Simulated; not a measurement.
## Cost against accuracy in the optics of GeSe2 (model structure)

Aim: to see which settings the spectrum of GeSe2 (model structure) depends on, and what each costs. The structure is a model built here, which may or may not match a known phase.

Main program and level: unnamed code; DFT, PBE, plane-wave PAW, default files, scalar-relativistic, independent-particle optical response without local fields.

### 1. The structure

The cell holds 3 atoms: 2 Se and 1 Ge. Cell: a = 3.773 Å, b = 3.773 Å, c = 29.880 Å, α = 90.0°, β = 90.0°, γ = 90.0°. All S replaced by Se in a single layer of GeS2. Vacuum lies along c. The height across the vacuum is the one that the program set for its solve, not the one typed.

### 2. Relaxation

The structure was built or cut out here, so it is relaxed before any spectrum is computed.

This step: DFT, PBE, plane-wave PAW, default files, scalar-relativistic, relaxation.

Contents of input.yaml:

```yaml
crystal:
  lattice:
    - [3.77267815, 0.0, 0.0]
    - [0.0, 3.77267815, 0.0]
    - [0.0, 0.0, 18.80997154]
  atoms:
    - { symbol: Se, position: [0.0, 0.0, 0.58080497] }
    - { symbol: Se, position: [0.5, 0.5, 0.41919503] }
    - { symbol: Ge, position: [0.0, 0.5, 0.5] }
  periodic: [true, true, false]
kpoints:
  mp_grid: { grid: [7, 7, 1] }
scf:
  occupations: { method: fermi_dirac, width: 0.05 }
hamiltonian:
  xc: pbe
  pseudopotentials: { kind: paw }
output:
  forces: true
  stress: true
relax:
  f_tol: 0.02
  max_steps: 50
  cell: {}
```

On the command line:

```
$ dft run input.yaml --threads 4 --pin off --max-ram 8192MiB --backend cpu --events-out ev --progress --plain --runs-dir out
```

Numbers of over 12 decimals in the logs are rounded to 6 here.

Log:

```text
[...]
--- Relaxed structure (4 steps of the walk, 3 accepted, 1 SCFs on fresh bases) ---
  F+E_penalty+E_count = -15233.75769518 eV   max|allowed force component| = 1.216e-2 eV/Å   (the final SCF, on the basis selected at the relaxed cell)
  cell:  # Å, volume = 412.6551 Å³
    - [3.716251, 0, 0]
    - [0, 3.716251, 0.0]
    - [0, 0.0, 29.879757]
  atoms:
    - { symbol: Se, position: [0, 0, 0.366066] }
    - { symbol: Se, position: [0.5, 0.5, 0.263456] }
    - { symbol: Ge, position: [0, 0.5, 0.314761] }
[key lines of the parts left out:]
SCF converged after 6 iterations
Free energy (F): -15233.757695 eV
Fermi energy:    -4.628635 eV
P = ½ c Tr σ = -0.0248 N/m
```

Elapsed: 4.3 s, on 4 threads of AMD EPYC 9R45, shared host; peak memory 0.75 GiB; 16 s of CPU time.

With the open boundary the program solves in a cell lengthened to 29.9 Å along the normal; volumes below are of that cell.

Step by step:

```csv
step,energy less that of the first step (eV),largest force component (eV/Å),volume (Å³)
1,0.0000,0.0166,425.28
2,-0.0098,0.1029,416.32
3,0.0321,0.7045,404.41
4,-0.0118,0.0122,412.66
5*,-0.0116,0.0122,412.66
```

Relaxation steps marked * repeat the geometry before them on a plane-wave basis chosen anew for their cell, so energy and pressure can jump there. Relaxation step 3 was tried and not accepted.

Forces are held to the 8 operations that the run works with; a distortion that breaks them can't arise in this run.

```
cell as run  before  after  change
      a (Å)   3.773  3.716  -1.5 %
      b (Å)   3.773  3.716  -1.5 %
```

The atoms that moved most (Å, along periodic axes as changes of fractional coordinates times the final cell, across vacuum about the mean position):

```
atom     dx     dy      dz  length
 Se2  0.000  0.000  -0.013   0.013
 Se1  0.000  0.000   0.013   0.013
```

The relaxed structure:

```
Se Ge
1.0
     3.71625    0.00000    0.00000
     0.00000    3.71625    0.00000
     0.00000    0.00000   29.87976
Se Ge
2 1
Direct
  0.00000 0.00000 0.36607
  0.50000 0.50000 0.26346
  0.00000 0.50000 0.31476
```

The relaxation ends with a largest force component of 0.012 eV/Å.

### 3. Spectrum

With the density converged, the vertical transitions are summed over the zone.

This step: DFT, PBE, plane-wave PAW, default files, scalar-relativistic, independent-particle optical response without local fields.

Contents of input.yaml:

```yaml
crystal:
  lattice:
    - [3.7162513951, 0.0, 0.0]
    - [0.0, 3.7162513951, 0.0]
    - [0.0, 0.0, 18.07]
  atoms:
    - { symbol: Se, position: [0.0, 0.0, 0.5848356425] }
    - { symbol: Se, position: [0.5, 0.5, 0.4151643575] }
    - { symbol: Ge, position: [0.0, 0.5, 0.5] }
kpoints:
  mp_grid: { grid: [7, 7, 1] }
scf:
  occupations: { method: fixed }
hamiltonian:
  xc: pbe
  pseudopotentials: { kind: paw }
output:
  optics:
    e_range: [0, 12]
    de: 0.05
    sigma: 0.1
    nscf_kmesh: { grid: [14, 14, 1] }
    bands: { spectra_wanted_up_to: 12 }
```

Log:

```text
[...]
Crystal: 3 atoms, lattice volume = 249.556 Å³
Basis set: ecut = 420 eV, 4877 PW (Γ)
Bands: 28, of which v1, the nominal top of the filled ones, is band 23 counted from 1 (22 counted from 0)
[...]
k-points: 10 of 49
[...]
SCF 1 converged in 10 iterations: F = -15233.757663 eV  dr2 = 1.13e-12
[...]
SCF converged after 10 iterations
Free energy (F): -15233.757663 eV
[...]
Fermi energy:    -1.204513 eV
[...]
(head of the table of spectra)
# eps_inf(xx yy zz) = 3.431959 3.431959 2.975055
# eps_inf_bands = all
# eps_inf_summed_bands(xx yy zz) = 3.410578 3.410578 2.954942
# eps_inf_completed(xx yy zz) = 3.431959 3.431959 2.975055
# k_sum = mesh_cells
# eps2_relative_error = 0.0017
# eps_inf_relative_error = 0.0039
# f_sum_n_eff(xx yy zz) = 15.882902 15.882902 16.088125 of n_electrons = 46.000000
# f_sum_n_eff_momentum_only(xx yy zz) = 15.538317 15.538317 15.878020
# n_bands = 60
# n_bands_set_by = photon_energy
# valid_up_to_ev = 17.111849
# evaluated_top_ev = 66.650000
# all_electron_strengths = true
# band_completion = completed
# lanczos_steps = 8
# wanted_up_to_ev = 12.000000
# change_inside_cells = 0.0007 (estimated)
```

Wall time 11 s (4 threads); peak memory 1.3 GiB.

Read-outs, printed or worked out from the files:

| Property | Result |
| --- | --- |
| static polarisability along x | 3.497 Å |
| onset (0.5 % absorbance, or the direct gap if higher) | 0.9902 eV |
| strongest absorbance peak | 4.579 eV |
| peak absorbance | 20.26 % |
| least direct gap on the mesh | 0.8147 eV |
| bands summed | 60 |
| spectra valid up to | 17.11 eV |
| program's estimate of the k-sum error in Im epsilon | 0.17 % |
| electrons in the f-sum | 15.88 |

The absorbance of the free sheet, E ∥ x or y has structure finer than the step of the table below, so its rows give means over 0.25 eV, whole bins alone (the curve runs from 0 to 12 eV). Peaks (eV: height): 3.650: 18.7, 4.600: 20.1, 5.550: 10.8, 6.300: 15.0, 7.200: 16.8, 9.100: 10.8, 10.950: 8.04.

The absorbance of the free sheet, E ∥ x or y by photon energy; means over each step:

photon energy (eV), absorbance of the free sheet, E ∥ x or y (%) and a bar:
```
     0.50        0.0 
     0.75        0.0 
     1.00        0.6 #
     1.25        1.2 ##
     1.50        0.4 #
     1.75        0.2 
     2.00        0.2 
     2.25        0.1 
     2.50        0.3 #
     2.75        1.0 ##
     3.00        1.1 ##
     3.25        3.6 ######
     3.50       13.1 ######################
     3.75       16.7 ###########################
     4.00       11.7 ###################
     4.25       12.2 ####################
     4.50       18.3 ##############################
     4.75       13.2 ######################
     5.00        6.7 ###########
     5.25        7.1 ############
     5.50        9.8 ################
     5.75        7.0 ###########
     6.00        6.7 ###########
     6.25       12.9 #####################
     6.50       10.3 #################
     6.75        9.8 ################
     7.00       11.9 ####################
     7.25       16.1 ##########################
     7.50       13.0 #####################
     7.75       12.4 ####################
     8.00       13.1 #####################
     8.25       11.8 ###################
     8.50        8.1 #############
     8.75        8.7 ##############
     9.00        9.8 ################
     9.25        9.5 ################
     9.50        7.1 ############
     9.75        6.7 ###########
    10.00        6.6 ###########
    10.25        5.4 #########
    10.50        5.7 #########
    10.75        6.7 ###########
    11.00        7.5 ############
    11.25        5.2 #########
    11.50        6.2 ##########
    11.75        6.0 ##########
```

### 4. Sum at the mesh points, 13×13×1

How good is the plain sum over mesh points?

input.yaml, as its differences from that of step 3:

```diff
@@ -21,3 +21,4 @@
     sigma: 0.1
-    nscf_kmesh: { grid: [14, 14, 1] }
+    nscf_kmesh: { grid: [13, 13, 1] }
+    kdotp_interpolation: "off"
     bands: { spectra_wanted_up_to: 12 }
```

Log:

```text
[...]
Crystal: 3 atoms, lattice volume = 249.556 Å³
Basis set: ecut = 420 eV, 4877 PW (Γ)
Bands: 28, of which v1, the nominal top of the filled ones, is band 23 counted from 1 (22 counted from 0)
[...]
k-points: 10 of 49
[...]
SCF 1 converged in 10 iterations: F = -15233.757663 eV  dr2 = 1.13e-12
[...]
SCF converged after 10 iterations
Free energy (F): -15233.757663 eV
[...]
Fermi energy:    -1.204513 eV
[...]
(head of the table of spectra)
# eps_inf(xx yy zz) = 3.474554 3.474554 2.974807
# eps_inf_bands = all
# eps_inf_summed_bands(xx yy zz) = 3.453152 3.453152 2.954702
# eps_inf_completed(xx yy zz) = 3.474554 3.474554 2.974807
# k_sum = mesh_points (output.optics.kdotp_interpolation: off)
# eps_inf_relative_error = 0.0168
# f_sum_n_eff(xx yy zz) = 15.882743 15.882743 16.082617 of n_electrons = 46.000000
# f_sum_n_eff_momentum_only(xx yy zz) = 15.546078 15.546078 15.875252
# n_bands = 60
# n_bands_set_by = photon_energy
# valid_up_to_ev = 17.296805
# evaluated_top_ev = 66.450000
# all_electron_strengths = true
# band_completion = completed
# lanczos_steps = 8
# wanted_up_to_ev = 12.000000
```

Run time: 6 s. Hardware: 4 threads; peak memory 0.89 GiB.

Numbers from this step:

| Item | Value |
| --- | --- |
| static polarisability along x | 3.558 Å |
| least direct gap on the mesh | 0.8247 eV |
| spectra valid up to | 17.30 eV |

The sum runs over mesh points 0.13 Å⁻¹ apart with no interpolation, so peaks are partly noise of the mesh and static values carry its error.

The absorbance of the free sheet has structure finer than the step of the table below, so its rows give means over 0.5 eV, whole bins alone (the curve runs from 0 to 12 eV). Peaks (eV: height): base run 3.65: 18.7, 4.60: 20.1, 5.55: 10.8, 6.30: 15.0, 7.20: 16.8, 9.10: 10.8, 10.95: 8.04; sum at the mesh points, 13×13×1 3.70: 17.9, 4.40: 21.7, 5.50: 10.5, 6.40: 15.5, 7.20: 16.6, 8.00: 14.1, 9.05: 10.9.

The runs together. Table of absorbance of the free sheet by photon energy; means over each step:

| photon energy (eV) | base run (%) | sum at the mesh points, 13×13×1 (%) |
| --- | --- | --- |
| 0.5 | 2.7e-4 | 7.0e-4 |
| 1.0 | 0.665 | 0.875 |
| 1.5 | 0.485 | 0.342 |
| 2.0 | 0.162 | 0.148 |
| 2.5 | 0.408 | 0.432 |
| 3.0 | 1.20 | 1.39 |
| 3.5 | 12.6 | 12.7 |
| 4.0 | 12.5 | 11.0 |
| 4.5 | 16.5 | 18.0 |
| 5.0 | 7.50 | 7.09 |
| 5.5 | 8.82 | 8.75 |
| 6.0 | 7.65 | 6.92 |
| 6.5 | 11.1 | 12.3 |
| 7.0 | 12.6 | 12.0 |
| 7.5 | 13.6 | 14.1 |
| 8.0 | 12.9 | 12.2 |
| 8.5 | 8.82 | 9.21 |
| 9.0 | 9.63 | 9.39 |
| 9.5 | 7.48 | 7.61 |
| 10.0 | 6.36 | 6.67 |
| 10.5 | 5.67 | 5.05 |
| 11.0 | 6.87 | 7.44 |
| 11.5 | 5.89 | 5.59 |

The static polarisability goes from 3.50 to 3.56 Å and the least direct gap goes from 0.815 to 0.825 eV, in 54 % of the base run's time.

### 5. Settings drawn wide

A setting or two is moved away from the usual value to see whether the spectrum cares.

input.yaml, the sections that differ from step 4:

```yaml
scf:
  occupations: { method: fixed }
  mixing: { preconditioner: kerker_dos }
  eigensolver: { kind: davidson }
output:
  optics:
    e_range: [0, 12]
    de: 0.05
    sigma: 0.1
    nscf_kmesh: { grid: [14, 14, 1] }
    bands: { spectra_wanted_up_to: 12 }
basis:
  precision: f64
# crystal, kpoints, hamiltonian: as in step 4
```

Log:

```text
[...]
Crystal: 3 atoms, lattice volume = 249.556 Å³
Basis set: ecut = 420 eV, 4877 PW (Γ)
Bands: 28, of which v1, the nominal top of the filled ones, is band 23 counted from 1 (22 counted from 0)
[...]
k-points: 10 of 49
[...]
SCF 1 converged in 21 iterations: F = -15233.757663 eV  dr2 = 2.26e-12
[...]
SCF converged after 21 iterations
Free energy (F): -15233.757663 eV
[...]
Fermi energy:    -1.204510 eV
[...]
(head of the table of spectra)
# eps_inf(xx yy zz) = 3.431959 3.431959 2.975054
# eps_inf_bands = all
# eps_inf_summed_bands(xx yy zz) = 3.410577 3.410577 2.954942
# eps_inf_completed(xx yy zz) = 3.431959 3.431959 2.975054
# k_sum = mesh_cells
# eps2_relative_error = 0.0017
# eps_inf_relative_error = 0.0039
# f_sum_n_eff(xx yy zz) = 15.882885 15.882885 16.088110 of n_electrons = 46.000000
# f_sum_n_eff_momentum_only(xx yy zz) = 15.538305 15.538305 15.878007
# n_bands = 60
# n_bands_set_by = photon_energy
# valid_up_to_ev = 17.111816
# evaluated_top_ev = 66.650000
# all_electron_strengths = true
# band_completion = completed
# lanczos_steps = 8
# wanted_up_to_ev = 12.000000
# change_inside_cells = 0.0007 (estimated)
```

The job ended after 12 s (4 threads; peak memory 1.2 GiB; 47 s of CPU time).

Read-outs, printed or worked out from the files:

```
static polarisability along x : 3.497 Å
least direct gap on the mesh  : 0.8147 eV
spectra valid up to           : 17.11 eV
```

The absorbance of the free sheet has structure finer than the step of the table below, so its rows give means over 0.25 eV, whole bins alone (the curve runs from 0 to 12 eV). Peaks (eV: height): base run 3.650: 18.7, 4.600: 20.1, 5.550: 10.8, 6.300: 15.0, 7.200: 16.8, 9.100: 10.8, 10.950: 8.04; settings drawn wide 3.650: 18.7, 4.600: 20.1, 5.550: 10.8, 6.300: 15.0, 7.200: 16.8, 9.100: 10.8, 10.950: 8.04.

The runs together. The absorbance of the free sheet by photon energy; means over each step:

```
photon energy (eV)  base run (%)  settings drawn wide (%)
              0.50             0                        0
              0.75        0.0171                   0.0171
              1.00         0.593                    0.593
              1.25          1.24                     1.24
              1.50         0.368                    0.368
              1.75         0.152                    0.152
              2.00         0.178                    0.178
              2.25         0.147                    0.147
              2.50         0.337                    0.337
              2.75          1.00                     1.00
              3.00          1.05                     1.05
              3.25          3.58                     3.58
              3.50          13.1                     13.1
              3.75          16.7                     16.7
              4.00          11.7                     11.7
              4.25          12.2                     12.2
              4.50          18.3                     18.3
              4.75          13.2                     13.2
              5.00          6.74                     6.74
              5.25          7.05                     7.05
              5.50          9.76                     9.76
              5.75          7.01                     7.01
              6.00          6.73                     6.73
              6.25          12.9                     12.9
              6.50          10.3                     10.3
              6.75          9.76                     9.76
              7.00          11.9                     11.9
              7.25          16.1                     16.1
              7.50          13.0                     13.0
              7.75          12.4                     12.4
              8.00          13.1                     13.1
              8.25          11.8                     11.8
              8.50          8.14                     8.14
              8.75          8.67                     8.67
              9.00          9.80                     9.80
              9.25          9.48                     9.48
              9.50          7.10                     7.10
              9.75          6.68                     6.68
             10.00          6.58                     6.58
             10.25          5.41                     5.41
             10.50          5.65                     5.66
             10.75          6.70                     6.70
             11.00          7.47                     7.47
             11.25          5.22                     5.22
             11.50          6.19                     6.19
             11.75          5.98                     5.98
```

The static polarisability stays at 3.50 Å, the least direct gap stays at 0.815 eV, the onset stays at 0.990 eV and the strongest peak stays at 4.58 eV, at about the same cost.

### 6. Cost and result

Times are for 4 threads of AMD EPYC 9R45, shared host. Results by setting:

```
no.                                                run  static polarisability along x (Å)  least direct gap on the mesh (eV)  time  memory (GiB)
  1                                           spectrum                              3.497                             0.8147  11 s           1.3
  2  sum at the mesh points, 13×13×1 (k not converged)                              3.558                             0.8247   6 s          0.89
  3                                settings drawn wide                              3.497                             0.8147  12 s           1.2
```

### 7. Summary of results

```json
{"static polarisability along x": "3.50 Å", "onset (0.5 % absorbance, or the direct gap if higher)": "0.990 eV", "strongest absorbance peak": "4.58 eV", "peak absorbance": "20.3 %"}
```

In words: The static polarisability moves most in “sum at the mesh points, 13×13×1” (+2 %). It changes by under 1 % in “settings drawn wide”. In the base run the highest peak of the absorbance is 20.3 % of normally incident light, at 4.58 eV (E ∥ x, up to 12 eV). Across the runs of step 6 the static polarisability along x runs from 3.497 Å (spectrum) to 3.558 Å (sum at the mesh points, 13×13×1 (k not converged)), while the wall time spans a factor of 2.0. Excitons and phonon-assisted transitions are missing, and so are local fields; PBE gaps are as a rule too small, which pulls the onset down and the polarisability up. In the base run ε includes the program's bounded estimate of what the bands above those summed add. In the base run the cell is 18.1 Å high, and the in-plane polarisability is (ε − 1) times that height over 4π; a run in another cell uses its own height.

[Logs are printed without paths, hosts, clocks, repeated set-up lines and the standing remarks that a program may print on its own settings, such as how far it seeks lower states.]

[Hosts, paths, dates, database ids (printed as entryN), source tags and the programs' standing remarks are cut or masked in the printed files.]
